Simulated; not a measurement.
**TiAl2O5 (Cmcm):H_i (+1), local modes and isotope shifts**

Aim: the vibrational modes that H_i brings to TiAl2O5 (Cmcm) at charge +1. Model: a cell of 128 host atoms with 1 H put in, relaxed beforehand.

Program: an electronic-structure code. Level of theory: plane-wave PAW DFT, LDA; finite-displacement force constants among the atoms nearest to a defect, the others at rest. Results are calculated unless marked as measured.

## (1) The starting structure

The cell holds 129 atoms: 16 Ti, 32 Al, 80 O and 1 H. Cell: a = 14.296 Å, b = 9.935 Å, c = 9.542 Å, α = 90.0°, β = 90.0°, γ = 111.1°. It derives from TiAl2O5 (space group Cmcm). Nearest the centre at fractional (0.604, 0.664, 0.439): O90 at 0.93 Å, Al86 at 1.02 Å, H129 at 1.54 Å, O89 at 1.95 Å, O93 at 2.11 Å, O79 at 2.22 Å, O96 at 2.23 Å, Al85 at 2.48 Å. The cell carries charge +1.

The cell's shortest repeat is 9.5 Å.

## (2) Vibrational modes, charge +1

Displacing only the atoms next to the defect is far cheaper than the whole cell and serves for modes that stay there; each atom costs up to six self-consistent solves.

The 6 atoms nearest to the defect's light atom are displaced in turn, the others stay at rest.

The input, phon.qp1/input.yaml:

```yaml
crystal:
  lattice:
    - [-14.29562814, 0.0, 0.0]
    - [3.57390704, -9.27001454, 0.0]
    - [0.0, 0.0, 9.54202635]
  atoms:
    - { symbol: Ti, position: [0.07896957618, 0.31525029159, 0.25059371177] }
    - { symbol: Ti, position: [0.1717372952, 0.18687117999, 0.75037873498] }
[... 34 atom lines left out ...]
    - { symbol: Al, position: [0.33938722606, 0.35784757012, 0.55756938729] }
[... 3 atom lines left out ...]
    - { symbol: O, position: [0.4541649039, 0.31345395526, 0.56518390085] }
[... 3 atom lines left out ...]
    - { symbol: O, position: [0.43454439731, 0.2348809726, 0.25097730184] }
[... 1 atom line left out ...]
    - { symbol: O, position: [0.36269500991, 0.45426937861, 0.38282381646] }
[... 2 atom lines left out ...]
    - { symbol: Ti, position: [0.42121637594, 0.68428414933, 0.75161486238] }
[... 3 atom lines left out ...]
    - { symbol: Al, position: [0.40383910227, 0.63980097812, 0.4449671558] }
[... 2 atom lines left out ...]
    - { symbol: O, position: [0.45730045195, 0.80693132832, 0.56049496017] }
[... 3 atom lines left out ...]
    - { symbol: O, position: [0.43421843076, 0.73705891564, 0.25321814397] }
[... 2 atom lines left out ...]
    - { symbol: O, position: [0.38529816678, 0.54403674628, 0.61835753071] }
    - { symbol: Ti, position: [0.57921894008, 0.31141016237, 0.24959449722] }
[... 3 atom lines left out ...]
    - { symbol: Al, position: [0.59079651898, 0.35910169333, 0.55777105016] }
[... 3 atom lines left out ...]
    - { symbol: O, position: [0.70443291722, 0.31487375784, 0.56881598167] }
[... 1 atom line left out ...]
    - { symbol: O, position: [0.61382703489, 0.4559829713, 0.11965135471] }
[... 3 atom lines left out ...]
    - { symbol: O, position: [0.61584174086, 0.45436792896, 0.38297809171] }
    - { symbol: O, position: [0.63874769153, 0.05339701611, 0.62023904123] }
    - { symbol: Ti, position: [0.57979617882, 0.81749567364, 0.24657253609] }
    - { symbol: Ti, position: [0.67178978393, 0.68526552867, 0.75175312878] }
[... 1 atom line left out ...]
    - { symbol: Al, position: [0.66111145958, 0.64205178689, 0.05848878535] }
    - { symbol: Al, position: [0.59326663194, 0.87201060861, 0.57401576129] }
    - { symbol: Al, position: [0.66712375497, 0.64038550208, 0.4450020283] }
    - { symbol: O, position: [0.54746487575, 0.68836230025, 0.06846427778] }
[... 1 atom line left out ...]
    - { symbol: O, position: [0.69695188898, 0.8074590014, 0.56062240065] }
    - { symbol: O, position: [0.5371560594, 0.64651391688, 0.41277132757] }
    - { symbol: O, position: [0.61476385277, 0.957455671, 0.11822946488] }
[... 1 atom line left out ...]
    - { symbol: O, position: [0.6853152552, 0.73757639534, 0.2530616835] }
    - { symbol: O, position: [0.56784491842, 0.77035162079, 0.75181430852] }
    - { symbol: O, position: [0.61162287667, 0.9450433546, 0.39000406809] }
    - { symbol: O, position: [0.6379373769, 0.54497707444, 0.61842152322] }
[... 16 atom lines left out ...]
    - { symbol: Ti, position: [0.83070386583, 0.81722617424, 0.24990552945] }
[... 3 atom lines left out ...]
    - { symbol: Al, position: [0.84013505089, 0.86072705962, 0.55736469175] }
[... 1 atom line left out ...]
    - { symbol: O, position: [0.79735472841, 0.68941405666, 0.06716636858] }
[... 2 atom lines left out ...]
    - { symbol: O, position: [0.80019873936, 0.68989161839, 0.43583955026] }
[... 3 atom lines left out ...]
    - { symbol: O, position: [0.81507374896, 0.76745454365, 0.74712592356] }
    - { symbol: O, position: [0.86388937325, 0.95633023097, 0.38374942941] }
[... 1 atom line left out ...]
    - { symbol: H, position: [0.51233367002, 0.54785202335, 0.37117352932] }
  host:
    repeats: [4, 2, 1]
    atoms:
      - { symbol: Ti, position: [0.31364065, 0.6272813, 0.25] }
      - { symbol: Ti, position: [0.68635935, 0.3727187, 0.75] }
      # ... 14 more atoms of the perfect host
total_charge: 1
basis:
  ecutwfc: 420
  xc_grid: 2
hamiltonian:
  xc: lda
kpoints:
  mp_grid: { grid: [1, 1, 1] }
scf:
  occupations: { method: fermi_dirac, width: 0.01 }
  max_iter: 60
output: {}
checkpoint:
  read: "../qp1.relax_smeared.run"
  write: "../phon.qp1.run"
  compress: false
  write_wavefunctions: false
  write_every: 100000
phonons:
  supercell: [1, 1, 1]
  displaced_sites: [46, 53, 78, 85, 89, 128]
```

On the command line:

```
dft run input.yaml --threads 4 --pin off --max-ram 7536MiB --backend cpu --events-out ev --progress --plain --runs-dir out
```

Numbers of over 12 decimals in the logs are rounded to 6 here.

Log:

```text
[... repeated set-up lines and file paths are left out, and long positions are rounded to six places ...]
Engine: dft, x86_64-unknown-linux-gnu
Pseudopotentials: kind: paw
Pseudopotential: Ti, paw, valence charge 12, recommended cutoff 420 eV (normal), Ti.paw
Pseudopotential: Al, paw, valence charge 3, recommended cutoff 420 eV (normal), Al.paw
Pseudopotential: O, paw, valence charge 6, recommended cutoff 420 eV (normal), O.paw
Pseudopotential: H, paw, valence charge 1, recommended cutoff 420 eV (normal), H.paw
Functional definition: SPW92
  exchange = slater_x
  correlation = pw_c
Crystal: 129 atoms, lattice volume = 1264.516 Å³
Basis set: ecut = 420 eV, 24705 PW (Γ), exchange–correlation on 192×144×128 points (8 copies of the dense FFT grid, shifted against one another)
Bands: 513, of which v1, the nominal top of the filled ones, is band 384 counted from 1 (383 counted from 0)
Symmetry: 1 space group operations
k-points: 1
Non-local potential: Ti, projectors of the file, l = 0: 3, l = 1: 2, l = 2: 3, l = 3: 1
Non-local potential: Al, projectors of the file, l = 0: 2, l = 1: 2, l = 2: 1
Non-local potential: O, projectors of the file, l = 0: 2, l = 1: 2, l = 2: 1
Non-local potential: H, projectors of the file, l = 0: 2, l = 1: 1
PAW form: soft (Blöchl's): semilocal exchange-correlation on the pseudo side does not see the compensation charge
PAW frozen core: Ti, regenerated for the run's functional, and the local potential with it (the file was generated under x = pbe(κ = 0.804, μ = 0.219515), c = pbe(β = 0.066725))
PAW frozen core: Al, regenerated for the run's functional, and the local potential with it (the file was generated under x = pbe(κ = 0.804, μ = 0.219515), c = pbe(β = 0.066725))
PAW frozen core: O, regenerated for the run's functional, and the local potential with it (the file was generated under x = pbe(κ = 0.804, μ = 0.219515), c = pbe(β = 0.066725))
PAW one-centre angular grid: Ti, 590 points (default); XC on 64 Gauss nodes
PAW one-centre angular grid: Al, 110 points (default); XC on 64 Gauss nodes
PAW one-centre angular grid: O, 110 points (default); XC on 64 Gauss nodes
PAW one-centre angular grid: H, 110 points (default); XC on 64 Gauss nodes
Initial density: read from a saved state, or passed on in memory by an earlier SCF of this step, an earlier step, the calling program or the single point that the run made first
Initial wavefunctions: those read from a saved state, or passed on in memory by an earlier step or the calling program
Functional: x = slater, c = lda
iter 1 solved again at ethr=5.88e-12 eV; its pass at ethr=3.10e-3 eV (dr2=4.52e-8 eV) is discarded
SCF iter   1: F=—  HF=-100263.143764 eV  |F-HF|=—  |Δ(HF+E_count)|=         —  Δρ=1.66e-6  dr2=4.49e-8  ethr=5.88e-12  ⟨swp⟩=2.0  Hψ=1426  notcnv=0
preconditioner: auto → Resta (q_TF=auto, 2.511 Å⁻¹)  ε∞=5.1  [insulator: Δε(μ)=3.001 eV  Ē_g=12.968 eV  σ=0.010 eV  W_gap=1.00  n_scr=328 (ndim 8)  ℏωp=26.4 eV  f_vac=0.046  D(μ)=0.00/eV (n_scr^D=0)  ε∞_Penn≈5.1]
SCF iter   2: F=—  HF=-100263.143764 eV  |F-HF|=—  |Δ(HF+E_count)|=   3.81e-9  Δρ=1.03e-6  dr2=1.99e-8  ethr=5.85e-12  ⟨swp⟩=1.0  Hψ=513  notcnv=0
SCF iter   3: F=—  HF=-100263.143764 eV  |F-HF|=—  |Δ(HF+E_count)|=  2.33e-10  Δρ=1.03e-6  dr2=1.63e-8  ethr=2.60e-12  ⟨swp⟩=2.0  Hψ=845  notcnv=0
SCF iter   4: F=—  HF=-100263.143764 eV  |F-HF|=—  |Δ(HF+E_count)|=   2.65e-9  Δρ=1.68e-7  dr2=4.06e-10  ethr=2.12e-12  ⟨swp⟩=2.0  Hψ=824  notcnv=0
SCF iter   5: F=—  HF=-100263.143764 eV  |F-HF|=—  |Δ(HF+E_count)|=    0.00e0  Δρ=1.10e-7  dr2=1.42e-10  ethr=1.00e-12  ⟨swp⟩=1.0  Hψ=513  notcnv=0
SCF iter   6: F=-100263.143764 eV  HF=-100263.143764 eV  |F-HF|=5.82e-11  |Δ(HF+E_count)|=  7.28e-11  Δρ=2.80e-8  dr2=1.09e-11  ethr=1.00e-12  ⟨swp⟩=4.0  Hψ=1426  notcnv=0
SCF 1 converged in 6 iterations: F = -100263.143764 eV  dr2 = 1.09e-11
[...]
SCF 8 converged in 10 iterations: F = -100263.143682 eV  dr2 = 3.49e-12
[...]
SCF 9 converged in 5 iterations: F = -100263.143688 eV  dr2 = 1.58e-12
[...]
SCF 10 converged in 10 iterations: F = -100263.143703 eV  dr2 = 4.20e-12
[...]
SCF 11 converged in 5 iterations: F = -100263.143685 eV  dr2 = 1.78e-12
[...]
SCF 12 converged in 10 iterations: F = -100263.143724 eV  dr2 = 4.58e-12
[...]
SCF 13 converged in 5 iterations: F = -100263.143707 eV  dr2 = 1.30e-12
[...]
SCF 14 converged in 9 iterations: F = -100263.143763 eV  dr2 = 1.95e-12
[...]
SCF 33 converged in 5 iterations: F = -100263.143681 eV  dr2 = 1.29e-12
[...]
SCF 34 converged in 10 iterations: F = -100263.143688 eV  dr2 = 4.16e-12
[...]
SCF 35 converged in 5 iterations: F = -100263.143701 eV  dr2 = 1.73e-12
[...]
SCF 36 converged in 10 iterations: F = -100263.143707 eV  dr2 = 4.52e-12
[...]
SCF 37 converged in 5 iterations: F = -100263.143724 eV  dr2 = 1.38e-12
SCF converged after 6 iterations
Free energy (F): -100263.143764 eV
Harris-Foulkes:  -100263.143764 eV  (|F-HF|=5.82e-11)
Internal energy: -100263.143764 eV  (E = F + TS)
E sigma→0 (E₀):  -100263.143764 eV
Fermi energy:    8.487781 eV
--- Per-component energies (eV) ---
  E_band       = -3614.062812
  E_kinetic    = 19408.433416
  E_local      = -48697.897638  (includes V_loc(G=0)·N_el)
  E_nonlocal   = 4418.010216
  E_hartree    = 18779.441503
  E_xc         = -8719.483229
  E_vxc        = -10492.232522  (∫ρ·V_xc dr)
  E_paw        = -41946.649967  (= ΣΔE_a)
  E_vpaw       = -5809.462636  (= ΣTr[D̂ρ^β])
  E_aug_tail   = 0.203527  (compensation charges beyond the density's cutoff)
  E_ewald      = -43519.953445
  E_core_change = 14.751853  (= ΣΔE_core)
  E_smearing   = -0.000000  (= −TS)
  E_closure    = -0.000000  (closes the sum)
  E_deformation_potential = 17.550822  (in the stress; not in F)
  Σ components = -100263.143764   (vs F -100263.143764, Δ=0.00e0)
--- Forces (eV/Å), atoms counted from 1 ---
  atom   1  Ti    -0.00019752    -0.00030756     0.00125355
  atom   2  Ti     0.00008106    -0.00214184    -0.00017164
  [... 76 atoms left out ...]
  atom  79  O     -0.00587155     0.00132650     0.00153569
  [... 1 atom left out ...]
  atom  81  Ti     0.00112610    -0.00063197     0.00292178
  [... 3 atoms left out ...]
  atom  85  Al    -0.00155995     0.00320323     0.00126197
  atom  86  Al     0.00126709    -0.00265008    -0.00341106
  [... 2 atoms left out ...]
  atom  89  O     -0.00170452    -0.00190906     0.00002261
  atom  90  O     -0.00091044     0.00932046    -0.00440639
  [... 2 atoms left out ...]
  atom  93  O     -0.00049971    -0.00000591    -0.00290821
  [... 2 atoms left out ...]
  atom  96  O      0.00737308    -0.00025168     0.00077067
  [... 25 atoms left out ...]
  atom 122  O      0.00410185     0.00055334     0.00232365
  [... 6 atoms left out ...]
  atom 129  H      0.00370127    -0.00958011     0.00593518
  max |Σ_I F_I| component: 8.37e-7 eV/Å
--- Band table (eV) ---
  k-point 0: bands = ["-48.7254", "-48.6683", "-48.6640", "-48.6548", [... 505 left out ...] "17.9533", "18.0533", "18.0766", "18.1047"]
--- Phonons: 36 displaced members + reference (amplitude 0.0025 Å, Σ member SCF iterations 266) ---
  symmetry images taken by strict's conditions (phonons.symmetry_images: auto; settled by no image being taken that strict refuses)
  force constants formed among 6 of 129 sites (O 46, Al 53, O 78, Al 85, O 89, H 128); the other 123 at rest. The modes move the named sites alone.
  the frequencies, the zero-point energy and the sums are of the block with the acoustic sum rule laid on its rows. Row sums over every site: 2.9e-4 eV/Å² at the most
  transpose residual: 5.2e-4 eV/Å²
  largest component of a force at the reference: 9.6e-3 eV/Å on a named site, 8.0e-3 eV/Å on a site at rest
  frequencies among the named sites at Γ of the cell (cm⁻¹): 249.26 258.08 311.49 361.41 379.56 381.47 401.10 430.70 441.12 520.48 523.47 561.53 604.68 716.05 765.19 778.94 949.11 3318.36
  unstable modes among the named sites: 0
  frequencies as built, with no sum rule (cm⁻¹): 249.26 258.09 311.50 361.41 379.56 381.47 401.10 430.70 441.12 520.48 523.47 561.53 604.68 716.04 765.19 778.94 949.12 3318.36
  zero-point energy: 0.740930 eV/cell   skipped modes (ω ≤ 0): 0
  not written: the harmonic force-constant file, the file of eigenvectors (these modes' are written with the force constants), the density of states and the dispersion, which are of every site
```

Run time: 6.1 min. Hardware: 4 threads of Intel Xeon Platinum 8488C (Sapphire Rapids), shared host; peak memory 2.1 GiB; 23 min of CPU time.

In the SCF lines HF is the Harris–Foulkes energy and dr2 the Hartree energy of the density residual, in eV; the loop may stop once dr2 is under the threshold and the program's other checks hold. Hψ counts applications of the Hamiltonian.

Frequencies (cm⁻¹): 249, 258, 311, 361, 380, 381, 401, 431, 441, 520, 523, 562, 605, 716, 765, 779, 949, 3318.

The highest modes, neighbours within 0.3 cm⁻¹ together, with the atoms that hold the largest share of the mass-weighted motion:

```
mode (cm⁻¹)  modes   mostly on  share
       3318      1        H129   0.95
        949      1        H129   0.87
        779      1   2 O atoms   0.89
        765      1   3 O atoms   0.87
        716      1        H129   0.76
        605      1         O90   0.67
        562      1  2 Al atoms   0.84
        523      1         O79   0.84
        520      1         O47   0.84
        441      1  2 Al atoms   0.83
        431      1  2 Al atoms   0.76
        401      1  2 Al atoms   0.75
```

Displacements in the mode at 3318 cm⁻¹, the longest set to 1:

```
atom     x      y      z
H129  0.00   0.91  -0.41
 O90  0.00  -0.05   0.02
```

The same force constants with one atom's mass changed (harmonic; one of equivalent atoms and modes; a selection: the three modes with most weight on each atom were tried, and rows pass where the shift fits the atom's share). 0.113 u is the muon, whose zero-point motion makes the harmonic value poor.

```
atom  mass (u)  new mass (u)  mode (cm⁻¹)  with the new mass (cm⁻¹)  old over new
H129     1.008         0.113         3318                      9655         0.344
H129     1.008         0.113          949                      2704         0.351
H129     1.008         2.014         3318                      2411         1.376
H129     1.008         2.014          949                       700         1.355
H129     1.008         2.014          716                       584         1.226
H129     1.008         3.016         3318                      2022         1.641
 O90    15.999        17.999          605                       582         1.039
 O47    15.999        17.999          520                       496         1.050
 O90    15.999        17.999          380                       367         1.035
 O90    15.999        17.999          312                       298         1.044
 O47    15.999        17.999          258                       254         1.014
```

## (3) What came out

| Item | Value |
| --- | --- |
| atoms displaced | 6 |
| highest modes | 3318, 949, 779, 765 cm⁻¹ |
| highest mode lies on | H129, share 0.95 |

**Reading.** The highest mode among the displaced atoms lies at 3318 cm⁻¹, with a share of 0.95 on H129. More than 3 % above the host's highest zone-centre mode (953 cm⁻¹, from a linear-response run of the host's unit cell, which may be at another functional or a lower cutoff, so it is good to some per cent) lie 3318 cm⁻¹ (H129). A mode above the host's spectrum can't spread into the crystal, and holding atoms can only lower the highest mode, so that one is local unless the host has higher modes off the zone centre. In the relaxed cell the nearest neighbours of H129 are O90 at 1.00 Å, O47 at 2.01 Å and O79 at 2.01 Å. Deuterium moves the 3318 cm⁻¹ mode to 2411 cm⁻¹, a ratio of 1.376 against √2 = 1.414 for a hydrogen on a fixed wall. These values are harmonic: anharmonicity lowers a free stretch of hydrogen by some per cent, and for hydrogen in a short hydrogen bond or a bridge it is much larger. Limits: harmonic modes at zero temperature, the far atoms held, one cell of 129 atoms sampled at the zone centre, and LDA's own bond lengths, which move frequencies by a few per cent.

[Logs are printed without paths, hosts, clocks, repeated set-up lines and the standing remarks that a program may print on its own settings, such as how far it seeks lower states.]

[Hosts, paths, dates, database ids (printed as entryN), source tags and the programs' standing remarks are cut or masked in the printed files.]

[For some hosts the program warned that the k-mesh of the response run may be too coarse for force constants and the static dielectric constant; such warnings are not shown here.]
